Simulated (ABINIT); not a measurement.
## NaF (Villiaumite): G0W0 in ABINIT against the wavefunction cutoff in GW

Aim: move the wavefunction cutoff in GW of a G0W0 run on NaF (Villiaumite) over a wide range.

Main program and level: ABINIT 10.8.3; PBEsol and many-body steps on it, plane waves.

## (1) The structure

It takes space group Fm-3m (No. 225, cubic). The conventional cell has a = 4.640 Å, b = 4.640 Å, c = 4.640 Å, α = 90.00°, β = 90.00°, γ = 90.00°. Nearest to Na lie 6 F at 2.32 Å. Nearest to F lie 6 Na at 2.32 Å. Farther neighbours and most contacts between anions are not listed.

The cell and positions come from the Crystallography Open Database and are kept as given unless a step says otherwise.

## (2) Screening, 4×4×4 mesh, 26 bands, screening to 130.6 eV

This step: ABINIT 10.8.3; RPA screening on PBEsol, plane waves, norm-conserving pseudopotentials.

The RPA dielectric matrix is built and inverted for each q.

run.abi reads:

```
acell 3*1.0 Angstrom
rprim 
  -0.000000000000 2.320000000000 2.320000000000
  2.320000000000 -0.000000000000 2.320000000000
  2.320000000000 2.320000000000 -0.000000000000
ntypat 2
znucl 11 9
natom 2
typat 1 2
xred 
  0.000000000000 0.000000000000 0.000000000000
  0.500000000000 0.500000000000 0.500000000000
pp_dirpath "pseudos"
pseudos "Na.upf, F.upf"
ecut 38
ngkpt 4 4 4
nshiftk 1
shiftk 0 0 0
kptopt 1
chksymbreak 0
istwfk *1
occopt 1
irdwfk 1
optdriver 3
nband 26
ecuteps 4.8
inclvkb 2
awtr 1
symchi 1
ecutwfn 11.4
indata_prefix "in"
outdata_prefix "out"
tmpdata_prefix "tmp"
```

Run with:

```
> OMP_NUM_THREADS=1 mpirun -n 4 abinit run.abi > log
```

What it wrote:

```text
.Version 10.8.3 of ABINIT. v10.8.2 released Aug 2026.

 Symmetries : space group Fm -3 m (#225); Bravais cF (face-center cubic)
[... echo of the input left out ...]
== DATASET  1 ==================================================================
-   mpi_nproc: 4, omp_nthreads: 1 (-1 if OMP is not activated)

--- !DatasetInfo
iteration_state: {dtset: 1, }
dimensions: {natom: 2, nkpt: 8, mband: 26, nsppol: 1, nspinor: 1, nspden: 1, mpw: 331, }
cutoff_energies: {ecut:  11.4, pawecutdg:  -1.0, }
electrons: {nelect:   1.60000000E+01, charge:   0.00000000E+00, occopt:   1.00000000E+00, tsmear:   1.00000000E-02, }

 SCREENING: Calculation of the susceptibility and dielectric matrices

 Based on a program developped by R.W. Godby, V. Olevano, G. Onida, and L. Reining.
 Incorporated in ABINIT by V. Olevano, G.-M. Rignanese, and M. Torrent.
.Using double precision arithmetic ; gwpc =  8

[... cell and pseudopotentials left out ...]
--------------------------------------------------------------------------------

 ==== K-mesh for the wavefunctions ====
 Number of points in the irreducible wedge :     8
[... list of points left out ...]
 Together with 48 symmetry operations and time-reversal symmetry
 yields    64 points in the full Brillouin Zone.

 ==== Q-mesh for the screening function ====
 Number of points in the irreducible wedge :     8
[... list of points left out ...]
 Together with 48 symmetry operations and time-reversal symmetry
 yields    64 points in the full Brillouin Zone.

 setmesh: FFT mesh size selected  =    15x   15x   15
          total number of points  =         3375

 vcoul_init : cutoff-mode = AUXILIARY_FUNCTION
 q-points for optical limit:   1
     1)      0.000010    0.000020    0.000030

- screening: taking advantage of time-reversal symmetry
- Maximum band index for partially occupied states nbvw = 8
- Remaining bands to be divided among processors   nbcw = 18
- Number of bands treated by each node ~4

 Number of electrons calculated from density =   15.5771; Expected =   16.0000
 average of density, n =  0.092426
 r_s =    1.3721
 omega_plasma =   29.3260 [eV]

 calculating chi0 at frequencies [eV] :
  1    0.000000E+00    0.000000E+00
  2    0.000000E+00    2.932603E+01

--------------------------------------------------------------------------------
  q-point number  1        q = ( 0.000000, 0.000000, 0.000000) [r.l.u.]
--------------------------------------------------------------------------------
[... chi0 elements left out ...]
 For q-point:  0.000010 0.000020 0.000030
  dielectric constant =   1.8763
  dielectric constant without local fields =   1.9508

  Average fulfillment of the sum rule on Im[epsilon] for q-point    1 :     20.50  [%]
[... wings left out ...]
  q-point number  2        q = ( 0.250000, 0.000000, 0.000000) [r.l.u.]
--------------------------------------------------------------------------------
[... chi0 elements left out ...]
  Average fulfillment of the sum rule on Im[epsilon] for q-point    2 :     38.63  [%]

 [... 6 further q-points ...]
```

Elapsed: 1.8 s, on 4 MPI ranks of Arm Neoverse V2, shared host; peak memory 0.07 GiB; 6.7 s of CPU time.

This step gave:

| Quantity | Value |
| --- | --- |
| ε∞ with local fields, on this mesh, along the program's q direction | 1.876 |
| the same without local fields | 1.951 |
| plasma frequency | 29.33 eV |
| plane waves in the screening matrix | 65 |

Local fields lower ε∞ by 4 %. On a Γ-centred mesh this coarse the value itself is usually too large, while a short band sum pulls it down.

## (3) 11.4 Ha

This step: G0W0 on PBEsol, plane waves, norm-conserving pseudopotentials.

Changes to run.abi since step 2:

```diff
@@ -23,8 +23,15 @@
 irdwfk 1
-optdriver 3
+optdriver 4
 nband 26
+gwcalctyp 0
+ecutsigx 11.4
+symsigma 1
+nkptgw 1
+kptgw 
+  0.0000000000 0.0000000000 0.0000000000
+bdgw 
+  6 12
 ecuteps 4.8
-inclvkb 2
-awtr 1
-symchi 1
+irdscr 1
+ppmodel 1
 ecutwfn 11.4
```

What it wrote:

```text
.Version 10.8.3 of ABINIT. v10.8.2 released Aug 2026.

 Symmetries : space group Fm -3 m (#225); Bravais cF (face-center cubic)
[... echo of the input left out ...]
== DATASET  1 ==================================================================
-   mpi_nproc: 4, omp_nthreads: 1 (-1 if OMP is not activated)

--- !DatasetInfo
iteration_state: {dtset: 1, }
dimensions: {natom: 2, nkpt: 8, mband: 26, nsppol: 1, nspinor: 1, nspden: 1, mpw: 331, }
cutoff_energies: {ecut:  11.4, pawecutdg:  -1.0, }
electrons: {nelect:   1.60000000E+01, charge:   0.00000000E+00, occopt:   1.00000000E+00, tsmear:   1.00000000E-02, }

 SIGMA: Calculation of the GW corrections

 Based on a program developped by R.W. Godby, V. Olevano, G. Onida, and L. Reining.
 Incorporated in ABINIT by V. Olevano, G.-M. Rignanese, and M. Torrent.
.Using double precision arithmetic ; gwpc =  8

[... cell and pseudopotentials left out ...]
--------------------------------------------------------------------------------

 ==== K-mesh for the wavefunctions ====
 Number of points in the irreducible wedge :     8
[... list of points left out ...]
 Together with 48 symmetry operations and time-reversal symmetry
 yields    64 points in the full Brillouin Zone.

 ==== Q-mesh for screening function ====
 Number of points in the irreducible wedge :     8
[... list of points left out ...]
 Together with 48 symmetry operations and time-reversal symmetry
 yields    64 points in the full Brillouin Zone.

 vcoul_init : cutoff-mode = AUXILIARY_FUNCTION
 q-points for optical limit:   1
     1)      0.000010    0.000020    0.000030
 setmesh: FFT mesh size selected  =    20x   20x   20
          total number of points  =         8000

 Number of electrons calculated from density =   15.5771; Expected =   16.0000
 average of density, n =  0.092426
 r_s =    1.3721
 omega_plasma =   29.3260 [eV]

 === KS Band Gaps ===
  >>>> For spin  1
   Minimum direct gap =   6.1803 [eV], located at k-point      :   0.0000  0.0000  0.0000
   Fundamental gap    =   6.1803 [eV], Top of valence bands at :   0.0000  0.0000  0.0000
                                       Bottom of conduction at :   0.0000  0.0000  0.0000
 SIGMA fundamental parameters:
 PLASMON POLE MODEL  1
 number of plane-waves for SigmaX                  331
 number of plane-waves for SigmaC and W             65
 number of plane-waves for wavefunctions           331
 number of bands                                    26
 number of independent spin polarizations            1
 number of spinorial components                      1
 number of k-points in IBZ                           8
 number of q-points in IBZ                           8
 number of symmetry operations                      48
 number of k-points in BZ                           64
 number of q-points in BZ                           64
 number of frequencies for dSigma/dE                 9
 frequency step for dSigma/dE [eV]                0.25
 number of omega for Sigma on real axis              0
 max omega for Sigma on real axis  [eV]           0.00
 zcut for avoiding poles [eV]                     0.10

 EPSILON^-1 parameters (SCR file):
 dimension of the eps^-1 matrix on file             65
 dimension of the eps^-1 matrix used                65
 number of plane-waves for wavefunctions           331
 number of bands                                    26
 number of q-points in IBZ                           8
 number of frequencies                               2
 number of real frequencies                          1
 number of imag frequencies                          1

 matrix elements of self-energy operator (all in [eV])

 Perturbative Calculation

--- !SelfEnergy_ee
iteration_state: {dtset: 1, }
kpoint     : [   0.000,    0.000,    0.000, ]
spin       : 1
KS_gap     :    6.180
QP_gap     :   10.319
Delta_QP_KS:    4.139
data: !SigmaeeData |
     Band     E0 <VxcDFT>   SigX SigC(E0)      Z dSigC/dE  Sig(E)    E-E0       E
        6  -1.485 -21.160 -27.832   4.264   0.836  -0.196 -23.174  -2.014  -3.498
        7  -1.485 -21.160 -27.832   4.264   0.836  -0.196 -23.174  -2.014  -3.498
        8  -1.485 -21.160 -27.832   4.264   0.836  -0.196 -23.174  -2.014  -3.498
        9   4.696  -9.520  -4.808  -2.362   0.904  -0.106  -7.395   2.125   6.821
       10  17.416  -7.530  -2.136  -2.706   0.905  -0.105  -5.098   2.432  19.849
       11  17.416  -7.530  -2.136  -2.706   0.905  -0.105  -5.098   2.432  19.849
       12  17.416  -7.530  -2.136  -2.706   0.905  -0.105  -5.098   2.432  19.849

== END DATASET(S) ==============================================================
================================================================================

 -outvars: echo values of variables after computation  --------
           etotal      0.0000000000E+00
            nband          26
             nkpt           8
          spgroup         225
 [... the other variables as echoed above ...]

 Calculation completed.
```

The job ended after 1.5 s (4 MPI ranks; peak memory 0.07 GiB; 5.9 s of CPU time).

This step gave:

```
G0W0 gap on the points computed              : 10.32 eV
starting gap on the mesh                     : 6.180 eV
k of the valence top                         : 0, 0, 0
k of the conduction bottom                   : 0, 0, 0
Z at the valence top                         : 0.836
Z at the conduction bottom                   : 0.904
least direct G0W0 gap on the computed points : 10.32 eV
```

## (4) Screening, 4×4×4 mesh, 26 bands, screening to 130.6 eV

This step: RPA screening on PBEsol, plane waves, norm-conserving pseudopotentials.

Changes to run.abi since step 3:

```diff
@@ -23,16 +23,9 @@
 irdwfk 1
-optdriver 4
+optdriver 3
 nband 26
-gwcalctyp 0
-ecutsigx 11.4
-symsigma 1
-nkptgw 1
-kptgw 
-  0.0000000000 0.0000000000 0.0000000000
-bdgw 
-  6 12
 ecuteps 4.8
-irdscr 1
-ppmodel 1
-ecutwfn 11.4
+inclvkb 2
+awtr 1
+symchi 1
+ecutwfn 19
 indata_prefix "in"
```

What it wrote:

```text
.Version 10.8.3 of ABINIT. v10.8.2 released Aug 2026.

 Symmetries : space group Fm -3 m (#225); Bravais cF (face-center cubic)
[... echo of the input left out ...]
== DATASET  1 ==================================================================
-   mpi_nproc: 4, omp_nthreads: 1 (-1 if OMP is not activated)

--- !DatasetInfo
iteration_state: {dtset: 1, }
dimensions: {natom: 2, nkpt: 8, mband: 26, nsppol: 1, nspinor: 1, nspden: 1, mpw: 692, }
cutoff_energies: {ecut:  19.0, pawecutdg:  -1.0, }
electrons: {nelect:   1.60000000E+01, charge:   0.00000000E+00, occopt:   1.00000000E+00, tsmear:   1.00000000E-02, }

 SCREENING: Calculation of the susceptibility and dielectric matrices

 Based on a program developped by R.W. Godby, V. Olevano, G. Onida, and L. Reining.
 Incorporated in ABINIT by V. Olevano, G.-M. Rignanese, and M. Torrent.
.Using double precision arithmetic ; gwpc =  8

[... cell and pseudopotentials left out ...]
--------------------------------------------------------------------------------

 ==== K-mesh for the wavefunctions ====
 Number of points in the irreducible wedge :     8
[... list of points left out ...]
 Together with 48 symmetry operations and time-reversal symmetry
 yields    64 points in the full Brillouin Zone.

 ==== Q-mesh for the screening function ====
 Number of points in the irreducible wedge :     8
[... list of points left out ...]
 Together with 48 symmetry operations and time-reversal symmetry
 yields    64 points in the full Brillouin Zone.

 setmesh: FFT mesh size selected  =    18x   18x   18
          total number of points  =         5832

 vcoul_init : cutoff-mode = AUXILIARY_FUNCTION
 q-points for optical limit:   1
     1)      0.000010    0.000020    0.000030

- screening: taking advantage of time-reversal symmetry
- Maximum band index for partially occupied states nbvw = 8
- Remaining bands to be divided among processors   nbcw = 18
- Number of bands treated by each node ~4

 Number of electrons calculated from density =   15.9567; Expected =   16.0000
 average of density, n =  0.094679
 r_s =    1.3611
 omega_plasma =   29.6812 [eV]

 calculating chi0 at frequencies [eV] :
  1    0.000000E+00    0.000000E+00
  2    0.000000E+00    2.968119E+01

--------------------------------------------------------------------------------
  q-point number  1        q = ( 0.000000, 0.000000, 0.000000) [r.l.u.]
--------------------------------------------------------------------------------
[... chi0 elements left out ...]
 For q-point:  0.000010 0.000020 0.000030
  dielectric constant =   1.8131
  dielectric constant without local fields =   1.8847

  Average fulfillment of the sum rule on Im[epsilon] for q-point    1 :     21.16  [%]
[... wings left out ...]
  q-point number  2        q = ( 0.250000, 0.000000, 0.000000) [r.l.u.]
--------------------------------------------------------------------------------
[... chi0 elements left out ...]
  Average fulfillment of the sum rule on Im[epsilon] for q-point    2 :     37.48  [%]

 [... 6 further q-points ...]
```

Run time: 2.1 s. Hardware: 4 MPI ranks; peak memory 0.08 GiB; 8.3 s of CPU time.

Numbers from this step:

```
ε∞ with local fields, on this mesh, along the program's q direction : 1.813
the same without local fields                                       : 1.885
plasma frequency                                                    : 29.68 eV
plane waves in the screening matrix                                 : 65
```

## (5) 19 Ha

The self-energy is evaluated for the states that the input lists, and the levels follow from it, in one-shot runs by the linearised quasiparticle equation.

This step: G0W0 on PBEsol, plane waves, norm-conserving pseudopotentials.

Changes to run.abi since step 4:

```diff
@@ -23,8 +23,15 @@
 irdwfk 1
-optdriver 3
+optdriver 4
 nband 26
+gwcalctyp 0
+ecutsigx 19
+symsigma 1
+nkptgw 1
+kptgw 
+  0.0000000000 0.0000000000 0.0000000000
+bdgw 
+  6 12
 ecuteps 4.8
-inclvkb 2
-awtr 1
-symchi 1
+irdscr 1
+ppmodel 1
 ecutwfn 19
```

What it wrote:

```text
.Version 10.8.3 of ABINIT. v10.8.2 released Aug 2026.

 Symmetries : space group Fm -3 m (#225); Bravais cF (face-center cubic)
[... echo of the input left out ...]
== DATASET  1 ==================================================================
-   mpi_nproc: 4, omp_nthreads: 1 (-1 if OMP is not activated)

--- !DatasetInfo
iteration_state: {dtset: 1, }
dimensions: {natom: 2, nkpt: 8, mband: 26, nsppol: 1, nspinor: 1, nspden: 1, mpw: 692, }
cutoff_energies: {ecut:  19.0, pawecutdg:  -1.0, }
electrons: {nelect:   1.60000000E+01, charge:   0.00000000E+00, occopt:   1.00000000E+00, tsmear:   1.00000000E-02, }

 SIGMA: Calculation of the GW corrections

 Based on a program developped by R.W. Godby, V. Olevano, G. Onida, and L. Reining.
 Incorporated in ABINIT by V. Olevano, G.-M. Rignanese, and M. Torrent.
.Using double precision arithmetic ; gwpc =  8

[... cell and pseudopotentials left out ...]
--------------------------------------------------------------------------------

 ==== K-mesh for the wavefunctions ====
 Number of points in the irreducible wedge :     8
[... list of points left out ...]
 Together with 48 symmetry operations and time-reversal symmetry
 yields    64 points in the full Brillouin Zone.

 ==== Q-mesh for screening function ====
 Number of points in the irreducible wedge :     8
[... list of points left out ...]
 Together with 48 symmetry operations and time-reversal symmetry
 yields    64 points in the full Brillouin Zone.

 vcoul_init : cutoff-mode = AUXILIARY_FUNCTION
 q-points for optical limit:   1
     1)      0.000010    0.000020    0.000030
 setmesh: FFT mesh size selected  =    25x   25x   25
          total number of points  =        15625

 Number of electrons calculated from density =   15.9567; Expected =   16.0000
[...]
number of q-points in BZ                           64
 number of frequencies for dSigma/dE                 9
 frequency step for dSigma/dE [eV]                0.25
 number of omega for Sigma on real axis              0
 max omega for Sigma on real axis  [eV]           0.00
 zcut for avoiding poles [eV]                     0.10

 EPSILON^-1 parameters (SCR file):
 dimension of the eps^-1 matrix on file             65
 dimension of the eps^-1 matrix used                65
 number of plane-waves for wavefunctions           645
 number of bands                                    26
 number of q-points in IBZ                           8
 number of frequencies                               2
 number of real frequencies                          1
 number of imag frequencies                          1

 matrix elements of self-energy operator (all in [eV])

 Perturbative Calculation

--- !SelfEnergy_ee
iteration_state: {dtset: 1, }
kpoint     : [   0.000,    0.000,    0.000, ]
spin       : 1
KS_gap     :    6.180
QP_gap     :   10.433
Delta_QP_KS:    4.253
data: !SigmaeeData |
     Band     E0 <VxcDFT>   SigX SigC(E0)      Z dSigC/dE  Sig(E)    E-E0       E
        6  -1.485 -22.088 -29.664   4.692   0.824  -0.213 -24.465  -2.376  -3.861
        7  -1.485 -22.088 -29.664   4.692   0.824  -0.213 -24.465  -2.376  -3.861
        8  -1.485 -22.088 -29.664   4.692   0.824  -0.213 -24.465  -2.376  -3.861
        9   4.696  -9.579  -5.174  -2.332   0.905  -0.105  -7.703   1.876   6.572
       10  17.416  -7.380  -2.139  -2.702   0.909  -0.100  -5.070   2.310  19.727
       11  17.416  -7.380  -2.139  -2.702   0.909  -0.100  -5.070   2.310  19.727
       12  17.416  -7.380  -2.139  -2.702   0.909  -0.100  -5.070   2.310  19.727

== END DATASET(S) ==============================================================
================================================================================

 -outvars: echo values of variables after computation  --------
           etotal      0.0000000000E+00
            nband          26
             nkpt           8
          spgroup         225
 [... the other variables as echoed above ...]

 Calculation completed.
```

The job ended after 1.6 s (4 MPI ranks; peak memory 0.08 GiB).

This step gave:

```yaml
g0w0_gap_on_the_points_computed: 10.43 eV
starting_gap_on_the_mesh: 6.180 eV
k_of_the_valence_top: 0, 0, 0
k_of_the_conduction_bottom: 0, 0, 0
z_at_the_valence_top: 0.824
z_at_the_conduction_bottom: 0.905
least_direct_g0w0_gap_on_the_computed_points: 10.43 eV
```

The gap on the mesh goes from 6.18 eV to 10.43 eV, a correction of +4.25 eV.

## (6) Screening, 4×4×4 mesh, 26 bands, screening to 130.6 eV

This step: RPA screening on PBEsol, plane waves, norm-conserving pseudopotentials.

Changes to run.abi since step 5:

```diff
@@ -23,16 +23,9 @@
 irdwfk 1
-optdriver 4
+optdriver 3
 nband 26
-gwcalctyp 0
-ecutsigx 19
-symsigma 1
-nkptgw 1
-kptgw 
-  0.0000000000 0.0000000000 0.0000000000
-bdgw 
-  6 12
 ecuteps 4.8
-irdscr 1
-ppmodel 1
-ecutwfn 19
+inclvkb 2
+awtr 1
+symchi 1
+ecutwfn 28.5
 indata_prefix "in"
```

What it wrote:

```text
.Version 10.8.3 of ABINIT. v10.8.2 released Aug 2026.

 Symmetries : space group Fm -3 m (#225); Bravais cF (face-center cubic)
[... echo of the input left out ...]
== DATASET  1 ==================================================================
-   mpi_nproc: 4, omp_nthreads: 1 (-1 if OMP is not activated)

--- !DatasetInfo
iteration_state: {dtset: 1, }
dimensions: {natom: 2, nkpt: 8, mband: 26, nsppol: 1, nspinor: 1, nspden: 1, mpw: 1243, }
cutoff_energies: {ecut:  28.5, pawecutdg:  -1.0, }
[...]
--------------------------------------------------------------------------------
[... chi0 elements left out ...]
 For q-point:  0.000010 0.000020 0.000030
  dielectric constant =   1.7977
  dielectric constant without local fields =   1.8684

  Average fulfillment of the sum rule on Im[epsilon] for q-point    1 :     21.32  [%]
[... wings left out ...]
  q-point number  2        q = ( 0.250000, 0.000000, 0.000000) [r.l.u.]
--------------------------------------------------------------------------------
[... chi0 elements left out ...]
  Average fulfillment of the sum rule on Im[epsilon] for q-point    2 :     37.56  [%]

 [... 6 further q-points ...]
```

Elapsed: 2.8 s, on 4 MPI ranks; peak memory 0.1 GiB; 11 s of CPU time.

This step gave:

- ε∞ with local fields, on this mesh, along the program's q direction: 1.798
- the same without local fields: 1.868
- plasma frequency: 29.72 eV
- plane waves in the screening matrix: 65

(Part 1 of 2 ends here.)

[Paths, hosts, dates, memory and timing lines, banners, echoed tables and standing remarks are left out of the program output.]

[Logs are printed without paths, hosts, clocks, repeated set-up lines and the standing remarks that a program may print on its own settings, such as how far it seeks lower states.]

[Runs of the session that timed out or met a known fault of the program may be left out.]

[Hosts, paths, dates, database ids (printed as entryN), source tags and the programs' standing remarks are cut or masked in the printed files.]

[G0W0 gaps are taken among the corrected bands and points alone; a level outside them can change the order at an edge.]

[Where the unnamed code stands beside ABINIT at settings called matched, ABINIT's density can come from a denser mesh and the files from another edition; pairs whose starting gaps differed by over 0.03 eV were left out, so agreement reads better than it is.]
